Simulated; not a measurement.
## AcCl3 (P6_3/m): the host for defect calculations: cost of one run

Plane-wave PAW DFT, r2SCAN; single point of the defect-free supercell, a test of its k-points. The cell holds 48 atoms.

File pristine.sampling/input.yaml:

```yaml
crystal:
  lattice:
    - [11.5605382432, 6.6744799245, 0.0]
    - [-11.5605382933, 6.6744798378, 0.0]
    - [0.0, 0.0, 9.1379544663]
  atoms:
    - { symbol: Ac, position: [0.0, 0.3333333333, 0.375] }
    - { symbol: Ac, position: [0.3333333333, 0.0, 0.375] }
    - { symbol: Ac, position: [0.6666666667, 0.6666666666, 0.375] }
[... 39 atom lines left out ...]
    - { symbol: Cl, position: [0.0724665423, 0.8411440828, 0.875] }
    - { symbol: Cl, position: [0.4057998756, 0.5078107495, 0.875] }
    - { symbol: Cl, position: [0.739133209, 0.1744774161, 0.875] }
    - { symbol: Cl, position: [0.260866791, 0.8255225839, 0.625] }
    - { symbol: Cl, position: [0.5942001244, 0.4921892505, 0.625] }
    - { symbol: Cl, position: [0.9275334577, 0.1588559172, 0.625] }
basis:
  ecutwfc: 500
  xc_grid: 2
hamiltonian:
  xc: r2scan
kpoints:
  mp_grid: { grid: [1, 1, 1], shift: [0.25, 0.25, 0.25] }
scf:
  occupations: { method: fermi_dirac, width: 0.01 }
  max_iter: 80
```

Launch:

```bash
$ dft run input.yaml --threads 4 --pin off --max-ram 7536MiB --backend cpu --events-out ev --progress --plain --runs-dir out
```

For reference, a run of the same kind (8 atoms, 16 k-points, 50 bands and 5,975 plane waves; 9 SCF cycles) took 9.4 s and 1.1 GiB on the same hardware.

**Question.** How long does this run take on 4 threads of Arm Neoverse V1, shared host, and how much memory does it need?

A cutoff of 500 eV is a sphere of radius 11.5 Å⁻¹, so a cell of 1410 Å³ holds about V·G³/6π² = 35,797 plane waves. At two electrons a band, the 504 electrons need 252 bands, and 48 more are carried. The run has 1 k-point, 300 bands and 35,895 plane waves. Taking the work of a cycle as k-points × spins × bands × plane waves, that is 2.3 times the reference, or 21 s at the reference's 9 cycles. The run needed as many. One copy of the wavefunctions takes 0.16 GiB at 16 bytes a coefficient, against 0.071 GiB in the reference; grids, projectors and work arrays come on top. Measured: about 38 s, with a peak of 4.9 GiB. The run took longer than the estimate, which leaves out the steps that grow as the square of the band count.

[Logs are printed without paths, hosts, clocks, repeated set-up lines and the standing remarks that a program may print on its own settings, such as how far it seeks lower states.]

[Hosts, paths, dates, database ids (printed as entryN), source tags and the programs' standing remarks are cut or masked in the printed files.]

[Runs of the host that timed out are not shown.]

[For some hosts the program warned that the k-mesh of the response run may be too coarse for force constants and the static dielectric constant; such warnings are not always shown.]
